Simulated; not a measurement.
# ZnH2O2 (model structure): what the settings do to the optical spectrum

Settings are changed, step by step, from a base run on ZnH2O2 (model structure). The cell was made here by substitution or stacking, whether or not such a phase is known.

Calculated with an electronic-structure code; DFT, PBE, plane-wave PAW, default files, scalar-relativistic, independent-particle optical response without local fields.

### 1. Starting point

The cell holds 5 atoms: 1 Zn, 2 O and 2 H. Cell: a = 3.376 Å, b = 3.376 Å, c = 31.558 Å, α = 90.0°, β = 90.0°, γ = 59.1°. All Cd replaced by Zn in a single layer of CdH2O2. Vacuum lies along c. The height across the vacuum is the one that the program set for its solve, not the one typed.

### 2. Relaxation

Spectra hang on bond lengths, so the cell is first brought to its minimum.

This step: DFT, PBE, plane-wave PAW, default files, scalar-relativistic, relaxation.

input.yaml reads:

```yaml
crystal:
  lattice:
    - [3.37562704, 0.0, 0.0]
    - [1.73204295, 2.89739283, 0.0]
    - [0.0, 0.0, 20.12061827]
  atoms:
    - { symbol: Zn, position: [0.31739198, 0.32824498, 0.5] }
    - { symbol: O, position: [0.0, 0.0, 0.55283719] }
    - { symbol: O, position: [0.64563695, 0.64563695, 0.44716281] }
    - { symbol: H, position: [0.09091684, 0.91059284, 0.59639944] }
    - { symbol: H, position: [0.73504411, 0.55472011, 0.40360056] }
  periodic: [true, true, false]
kpoints:
  mp_grid: { grid: [9, 9, 1] }
scf:
  occupations: { method: fermi_dirac, width: 0.05 }
hamiltonian:
  xc: pbe
  pseudopotentials: { kind: paw }
output:
  forces: true
  stress: true
relax:
  f_tol: 0.02
  max_steps: 50
  cell: {}
```

Launch:

```sh
$ dft run input.yaml --threads 4 --pin off --max-ram 8192MiB --backend cpu --events-out ev --progress --plain --runs-dir out
```

Numbers of over 12 decimals in the logs are rounded to 6 here.

What it wrote:

```text
[...]
cell:  # Å, volume = 286.5540 Å³
    - [3.237760, -0.024892, 0]
    - [1.639938, 2.791830, 0]
    - [0, 0, 31.558465]
  atoms:
    - { symbol: Zn, position: [0.357793, 0.287844, 0.318783] }
    - { symbol: O, position: [0.024472, -0.045488, 0.351349] }
    - { symbol: O, position: [0.691125, 0.621165, 0.286218] }
    - { symbol: H, position: [0.024527, 0.954564, 0.381994] }
    - { symbol: H, position: [0.691073, 0.621110, 0.255572] }
[key lines of the parts left out:]
SCF converged after 6 iterations
Free energy (F): -4486.219467 eV
Fermi energy:    -2.754017 eV
P = ½ c Tr σ = -0.0254 N/m
```

Wall time 14 s (4 threads of Intel Xeon 6975P-C (Granite Rapids), shared host); peak memory 0.66 GiB.

With the open boundary the program solves in a cell lengthened to 31.6 Å along the normal; volumes below are of that cell.

Relaxation path:

```csv
step,energy less that of the first step (eV),largest force component (eV/Å),volume (Å³)
1,0.0000,2.8441,308.66
2,-0.2237,0.4379,298.52
3,-0.2347,1.6526,286.46
4,-0.2854,0.3727,284.02
5,-0.2927,0.0488,288.53
6,-0.2936,0.0014,287.76
7*,-0.2822,0.0043,287.76
8,-0.2835,0.0001,286.55
9*,-0.2825,0.0003,286.55
```

Relaxation steps marked * repeat the geometry before them on a plane-wave basis chosen anew for their cell, so energy and pressure can jump there.

Forces are held to the 2 operations that the run works with; a distortion that breaks them can't arise in this run.

```csv
cell as run,before,after,change
a (Å),3.376,3.238,-4.1 %
b (Å),3.376,3.238,-4.1 %
γ (°),59.13,60.01,+1.5 %
```

The atoms that moved most (Å, along periodic axes as changes of fractional coordinates times the final cell, across vacuum about the mean position):

```csv
atom,dx,dy,dz,length
H5,-0.033,0.186,-0.055,0.197
H4,-0.143,0.124,0.055,0.197
O3,0.107,-0.069,0.035,0.133
O2,0.005,-0.128,-0.035,0.133
Zn1,0.065,-0.114,0.000,0.131
```

Final coordinates:

```xyz
5
Lattice="3.2378 -0.0249 0.0000 1.6399 2.7918 0.0000 0.0000 0.0000 31.5585" Properties=species:S:1:pos:R:3
Zn    1.6305    0.7947   10.0603
O     0.0046   -0.1276   11.0880
O     3.2564    1.7170    9.0326
H     1.6448    2.6644   12.0552
H     3.2561    1.7168    8.0655
```

The relaxation ends with a largest force component of 3.4e-4 eV/Å.

### 3. Spectrum

With the density converged, the vertical transitions are summed over the zone.

This step: DFT, PBE, plane-wave PAW, default files, scalar-relativistic, independent-particle optical response without local fields.

input.yaml reads:

```yaml
crystal:
  lattice:
    - [3.2377604802, -0.0248922568, 0.0]
    - [1.6399375588, 2.7918304666, 0.0]
    - [0.0, 0.0, 18.99]
  atoms:
    - { symbol: Zn, position: [0.3577933323, 0.2878436197, 0.5] }
    - { symbol: O, position: [0.0244717126, -0.0454879053, 0.5541185915] }
    - { symbol: O, position: [0.6911248573, 0.6211652394, 0.4458814085] }
    - { symbol: H, position: [0.0245269761, 0.9545639503, 0.6050471794] }
    - { symbol: H, position: [0.6910730017, 0.6211099759, 0.3949528206] }
kpoints:
  mp_grid: { grid: [9, 9, 1] }
scf:
  occupations: { method: fixed }
hamiltonian:
  xc: pbe
  pseudopotentials: { kind: paw }
output:
  optics:
    e_range: [0, 15]
    de: 0.05
    sigma: 0.1
    nscf_kmesh: { grid: [15, 15, 1] }
    bands: { spectra_wanted_up_to: 15 }
```

What it wrote:

```text
[...]
Crystal: 5 atoms, lattice volume = 172.431 Å³
Basis set: ecut = 420 eV, 3447 PW (Γ)
Bands: 18, of which v1, the nominal top of the filled ones, is band 13 counted from 1 (12 counted from 0)
[...]
k-points: 25 of 81
[...]
SCF 1 converged in 9 iterations: F = -4486.219474 eV  dr2 = 6.29e-12
[...]
SCF converged after 9 iterations
Free energy (F): -4486.219474 eV
[...]
Fermi energy:    -2.035763 eV
[...]
(head of the table of spectra)
# eps_inf(xx yy zz) = 1.622141 1.622169 1.559125
# eps_inf_bands = all
# eps_inf_summed_bands(xx yy zz) = 1.569630 1.569657 1.517155
# eps_inf_completed(xx yy zz) = 1.622141 1.622169 1.559125
# k_sum = mesh_cells
# eps2_relative_error = 0.0013
# eps_inf_relative_error = 0.0047
# f_sum_n_eff(xx yy zz) = 8.598854 8.598830 10.633754 of n_electrons = 26.000000
# f_sum_n_eff_momentum_only(xx yy zz) = 8.287165 8.286822 10.207848
# n_bands = 49
# n_bands_set_by = photon_energy
# valid_up_to_ev = 20.834481
# evaluated_top_ev = 42.950000
# all_electron_strengths = true
# band_completion = completed
# lanczos_steps = 9
# wanted_up_to_ev = 15.000000
# change_inside_cells = 0.0008 (estimated)
```

Wall time 11 s (4 threads); peak memory 1.2 GiB; 42 s of CPU time.

Read-outs, printed or worked out from the files:

* static polarisability along x: 0.9402 Å
* onset (0.5 % absorbance, or the direct gap if higher): 3.105 eV
* strongest absorbance peak: 14.24 eV
* peak absorbance: 11.39 %
* least direct gap on the mesh: 2.366 eV
* bands summed: 49
* spectra valid up to: 20.83 eV
* program's estimate of the k-sum error in Im epsilon: 0.13 %
* electrons in the f-sum: 8.599

The absorbance of the free sheet, E ∥ x or y has structure finer than the step of the table below, so its rows give means over 0.5 eV, whole bins alone (the curve runs from 0 to 15 eV). Peaks (eV: height): 9.35: 6.49, 10.90: 6.25, 14.25: 11.4, 14.90: 10.1.

The absorbance of the free sheet, E ∥ x or y by photon energy; means over each step:

```csv
photon energy (eV),"absorbance of the free sheet, E ∥ x or y (%)"
2.0,6.6e-5
2.5,0.0822
3.0,0.410
3.5,1.89
4.0,1.57
4.5,1.19
5.0,1.31
5.5,1.49
6.0,1.71
6.5,2.49
7.0,2.97
7.5,3.10
8.0,3.54
8.5,5.03
9.0,5.92
9.5,5.96
10.0,5.61
10.5,5.20
11.0,5.84
11.5,5.32
12.0,4.89
12.5,6.10
13.0,6.25
13.5,7.26
14.0,8.66
14.5,8.95
```

### 4. Sum at the mesh points, 13×13×1

Without k·p interpolation the sum runs over the mesh points alone, as most programs do it; it is cheaper and noisier.

Changes to input.yaml since step 3:

```diff
@@ -23,3 +23,4 @@
     sigma: 0.1
-    nscf_kmesh: { grid: [15, 15, 1] }
+    nscf_kmesh: { grid: [13, 13, 1] }
+    kdotp_interpolation: "off"
     bands: { spectra_wanted_up_to: 15 }
```

What it wrote:

```text
[...]
Crystal: 5 atoms, lattice volume = 172.431 Å³
Basis set: ecut = 420 eV, 3447 PW (Γ)
Bands: 18, of which v1, the nominal top of the filled ones, is band 13 counted from 1 (12 counted from 0)
[...]
k-points: 25 of 81
[...]
SCF 1 converged in 9 iterations: F = -4486.219474 eV  dr2 = 6.29e-12
[...]
SCF converged after 9 iterations
Free energy (F): -4486.219474 eV
[...]
Fermi energy:    -2.035763 eV
[...]
(head of the table of spectra)
# eps_inf(xx yy zz) = 1.622102 1.622118 1.559114
# eps_inf_bands = all
# eps_inf_summed_bands(xx yy zz) = 1.569584 1.569598 1.517114
# eps_inf_completed(xx yy zz) = 1.622102 1.622118 1.559114
# k_sum = mesh_points (output.optics.kdotp_interpolation: off)
# eps_inf_relative_error = 0.0011
# f_sum_n_eff(xx yy zz) = 8.598595 8.598424 10.629729 of n_electrons = 26.000000
# f_sum_n_eff_momentum_only(xx yy zz) = 8.288541 8.288280 10.202487
# n_bands = 49
# n_bands_set_by = photon_energy
# valid_up_to_ev = 20.939320
# evaluated_top_ev = 42.400000
# all_electron_strengths = true
# band_completion = completed
# lanczos_steps = 9
# wanted_up_to_ev = 15.000000
```

The job ended after 5.4 s (4 threads; peak memory 0.7 GiB; 20 s of CPU time).

Read-outs, printed or worked out from the files:

```
static polarisability along x : 0.9401 Å
spectra valid up to           : 20.94 eV
```

The sum runs over mesh points 0.17 Å⁻¹ apart with no interpolation, so peaks are partly noise of the mesh and static values carry its error.

The absorbance of the free sheet has structure finer than the step of the table below, so its rows give means over 0.5 eV, whole bins alone (the curve runs from 0 to 15 eV). Peaks (eV: height): base run 9.35: 6.49, 10.90: 6.25, 14.25: 11.4, 14.90: 10.1; sum at the mesh points, 13×13×1 8.55: 6.71, 9.00: 6.79, 9.50: 7.52, 10.05: 6.98, 10.65: 7.02, 13.10: 7.90, 14.25: 12.2.

The runs together. The absorbance of the free sheet by photon energy; means over each step:

```csv
photon energy (eV),base run (%),"sum at the mesh points, 13×13×1 (%)"
2.0,6.6e-5,0
2.5,0.0822,0.100
3.0,0.410,0.460
3.5,1.89,1.92
4.0,1.57,1.51
4.5,1.19,1.11
5.0,1.31,1.35
5.5,1.49,1.43
6.0,1.71,1.86
6.5,2.49,2.47
7.0,2.97,2.73
7.5,3.10,3.56
8.0,3.54,3.16
8.5,5.03,5.14
9.0,5.92,5.68
9.5,5.96,6.25
10.0,5.61,5.45
10.5,5.20,5.63
11.0,5.84,5.24
11.5,5.32,5.64
12.0,4.89,4.83
12.5,6.10,5.66
13.0,6.25,6.77
13.5,7.26,7.10
14.0,8.66,8.52
14.5,8.95,9.11
```

The static polarisability stays at 0.940 Å and the least direct gap stays at 2.37 eV, in 48 % of the base run's time.

### 5. Coarser mesh, 9×9×1

A change of the response mesh tests the sum over the zone.

Changes to input.yaml since step 4:

```diff
@@ -23,4 +23,3 @@
     sigma: 0.1
-    nscf_kmesh: { grid: [13, 13, 1] }
-    kdotp_interpolation: "off"
+    nscf_kmesh: { grid: [9, 9, 1] }
     bands: { spectra_wanted_up_to: 15 }
```

What it wrote:

```text
[...]
Crystal: 5 atoms, lattice volume = 172.431 Å³
Basis set: ecut = 420 eV, 3447 PW (Γ)
Bands: 18, of which v1, the nominal top of the filled ones, is band 13 counted from 1 (12 counted from 0)
[...]
k-points: 25 of 81
[...]
SCF 1 converged in 9 iterations: F = -4486.219474 eV  dr2 = 6.29e-12
[...]
SCF converged after 9 iterations
Free energy (F): -4486.219474 eV
[...]
Fermi energy:    -2.035763 eV
[...]
(head of the table of spectra)
# eps_inf(xx yy zz) = 1.622100 1.622123 1.559345
# eps_inf_bands = all
# eps_inf_summed_bands(xx yy zz) = 1.569637 1.569660 1.517166
# eps_inf_completed(xx yy zz) = 1.622100 1.622123 1.559345
# k_sum = mesh_cells
# eps2_relative_error = 0.0010
# eps_inf_relative_error = 0.0052
# f_sum_n_eff(xx yy zz) = 8.602793 8.602657 10.635496 of n_electrons = 26.000000
# f_sum_n_eff_momentum_only(xx yy zz) = 8.287841 8.286515 10.209151
# n_bands = 49
# n_bands_set_by = photon_energy
# valid_up_to_ev = 20.840322
# evaluated_top_ev = 43.000000
# all_electron_strengths = true
# band_completion = completed
# lanczos_steps = 9
# wanted_up_to_ev = 15.000000
# change_inside_cells = 0.0013 (estimated)
```

Run time: 6.5 s. Hardware: 4 threads; peak memory 0.85 GiB; 24 s of CPU time.

This step gave:

* peak absorbance: 11.40 %
* spectra valid up to: 20.84 eV
* program's estimate of the k-sum error in Im epsilon: 0.1 %
* electrons in the f-sum: 8.603

The absorbance of the free sheet has structure finer than the step of the table below, so its rows give means over 0.5 eV, whole bins alone (the curve runs from 0 to 15 eV). Peaks (eV: height): base run 9.35: 6.49, 10.90: 6.25, 14.25: 11.4, 14.90: 10.1; coarser mesh, 9×9×1 9.35: 6.49, 10.90: 6.26, 14.25: 11.4, 14.90: 10.1.

The runs together. Absorbance of the free sheet against photon energy; means over each step:

```csv
photon energy (eV),base run (%),"coarser mesh, 9×9×1 (%)"
2.0,6.6e-5,6.6e-5
2.5,0.0822,0.0820
3.0,0.410,0.410
3.5,1.89,1.89
4.0,1.57,1.57
4.5,1.19,1.19
5.0,1.31,1.31
5.5,1.49,1.49
6.0,1.71,1.71
6.5,2.49,2.49
7.0,2.97,2.97
7.5,3.10,3.10
8.0,3.54,3.54
8.5,5.03,5.03
9.0,5.92,5.92
9.5,5.96,5.96
10.0,5.61,5.61
10.5,5.20,5.20
11.0,5.84,5.84
11.5,5.32,5.32
12.0,4.89,4.89
12.5,6.10,6.10
13.0,6.25,6.25
13.5,7.26,7.26
14.0,8.66,8.66
14.5,8.95,8.95
```

The static polarisability stays at 0.940 Å, the least direct gap stays at 2.37 eV and the onset stays at 3.11 eV, in 57 % of the base run's time.

### 6. A changed input

In this try the input is made faulty on purpose, to show what that does.

Changes to input.yaml since step 5:

```diff
@@ -15,2 +15,3 @@
   occupations: { method: fixed }
+  max_iter: 60
 hamiltonian:
@@ -22,4 +23,4 @@
     de: 0.05
-    sigma: 0.1
-    nscf_kmesh: { grid: [9, 9, 1] }
+    sigma: "100 fs"
+    nscf_kmesh: { grid: [15, 15, 1] }
     bands: { spectra_wanted_up_to: 15 }
```

What it wrote:

```text
Error: YAML parse error: error: line 24 column 12: expected [energy], got [time] (`fs`)
  --> <input>:24:12
   |
22 |     e_range: [0, 15]
23 |     de: 0.05
24 |     sigma: "100 fs"
   |            ^ expected [energy], got [time] (`fs`)
25 |     nscf_kmesh: { grid: [15, 15, 1] }
26 |     bands: { spectra_wanted_up_to: 15 }
   |
```

It took 0.02 s on 4 threads; peak memory 0.028 GiB.

The run ended with an error.

The program's message: “Error: YAML parse error: error: line 24 column 12: expected [energy], got [time] (`fs`)”

The change that led to it: output.optics.sigma = "100 fs".

The base run's input doesn't have this fault.

### 7. Line width, 0.2 eV

Only the lines' width or shape changes, not the transitions.

Changes to input.yaml since step 6:

```diff
@@ -15,3 +15,2 @@
   occupations: { method: fixed }
-  max_iter: 60
 hamiltonian:
@@ -23,3 +22,3 @@
     de: 0.05
-    sigma: "100 fs"
+    sigma: 0.2
     nscf_kmesh: { grid: [15, 15, 1] }
```

What it wrote:

```text
[...]
Crystal: 5 atoms, lattice volume = 172.431 Å³
Basis set: ecut = 420 eV, 3447 PW (Γ)
Bands: 18, of which v1, the nominal top of the filled ones, is band 13 counted from 1 (12 counted from 0)
[...]
k-points: 25 of 81
[...]
SCF 1 converged in 9 iterations: F = -4486.219474 eV  dr2 = 6.29e-12
[...]
SCF converged after 9 iterations
Free energy (F): -4486.219474 eV
[...]
Fermi energy:    -2.035763 eV
[...]
(head of the table of spectra)
# eps_inf(xx yy zz) = 1.622375 1.622403 1.559147
# eps_inf_bands = all
# eps_inf_summed_bands(xx yy zz) = 1.570826 1.570852 1.518125
# eps_inf_completed(xx yy zz) = 1.622375 1.622403 1.559147
# k_sum = mesh_cells
# eps2_relative_error = 0.0006
# eps_inf_relative_error = 0.0047
# f_sum_n_eff(xx yy zz) = 8.679193 8.678991 10.712136 of n_electrons = 26.000000
# f_sum_n_eff_momentum_only(xx yy zz) = 8.347446 8.346980 10.278084
# n_bands = 50
# n_bands_set_by = photon_energy
# valid_up_to_ev = 20.805140
# evaluated_top_ev = 43.550000
# all_electron_strengths = true
# band_completion = completed
# lanczos_steps = 9
# wanted_up_to_ev = 15.000000
# change_inside_cells = 0.0007 (estimated)
```

The job ended after 11 s (4 threads; peak memory 1.2 GiB).

Read-outs, printed or worked out from the files:

* static polarisability along x: 0.9405 Å
* onset (0.5 % absorbance, or the direct gap if higher): 3.067 eV
* strongest absorbance peak: 14.26 eV
* peak absorbance: 10.26 %
* bands summed: 50
* spectra valid up to: 20.81 eV
* program's estimate of the k-sum error in Im epsilon: 0.06 %
* electrons in the f-sum: 8.679

(Part 1 of 2 ends here.)

[Logs are printed without paths, hosts, clocks, repeated set-up lines and the standing remarks that a program may print on its own settings, such as how far it seeks lower states.]

[Hosts, paths, dates, database ids (printed as entryN), source tags and the programs' standing remarks are cut or masked in the printed files.]
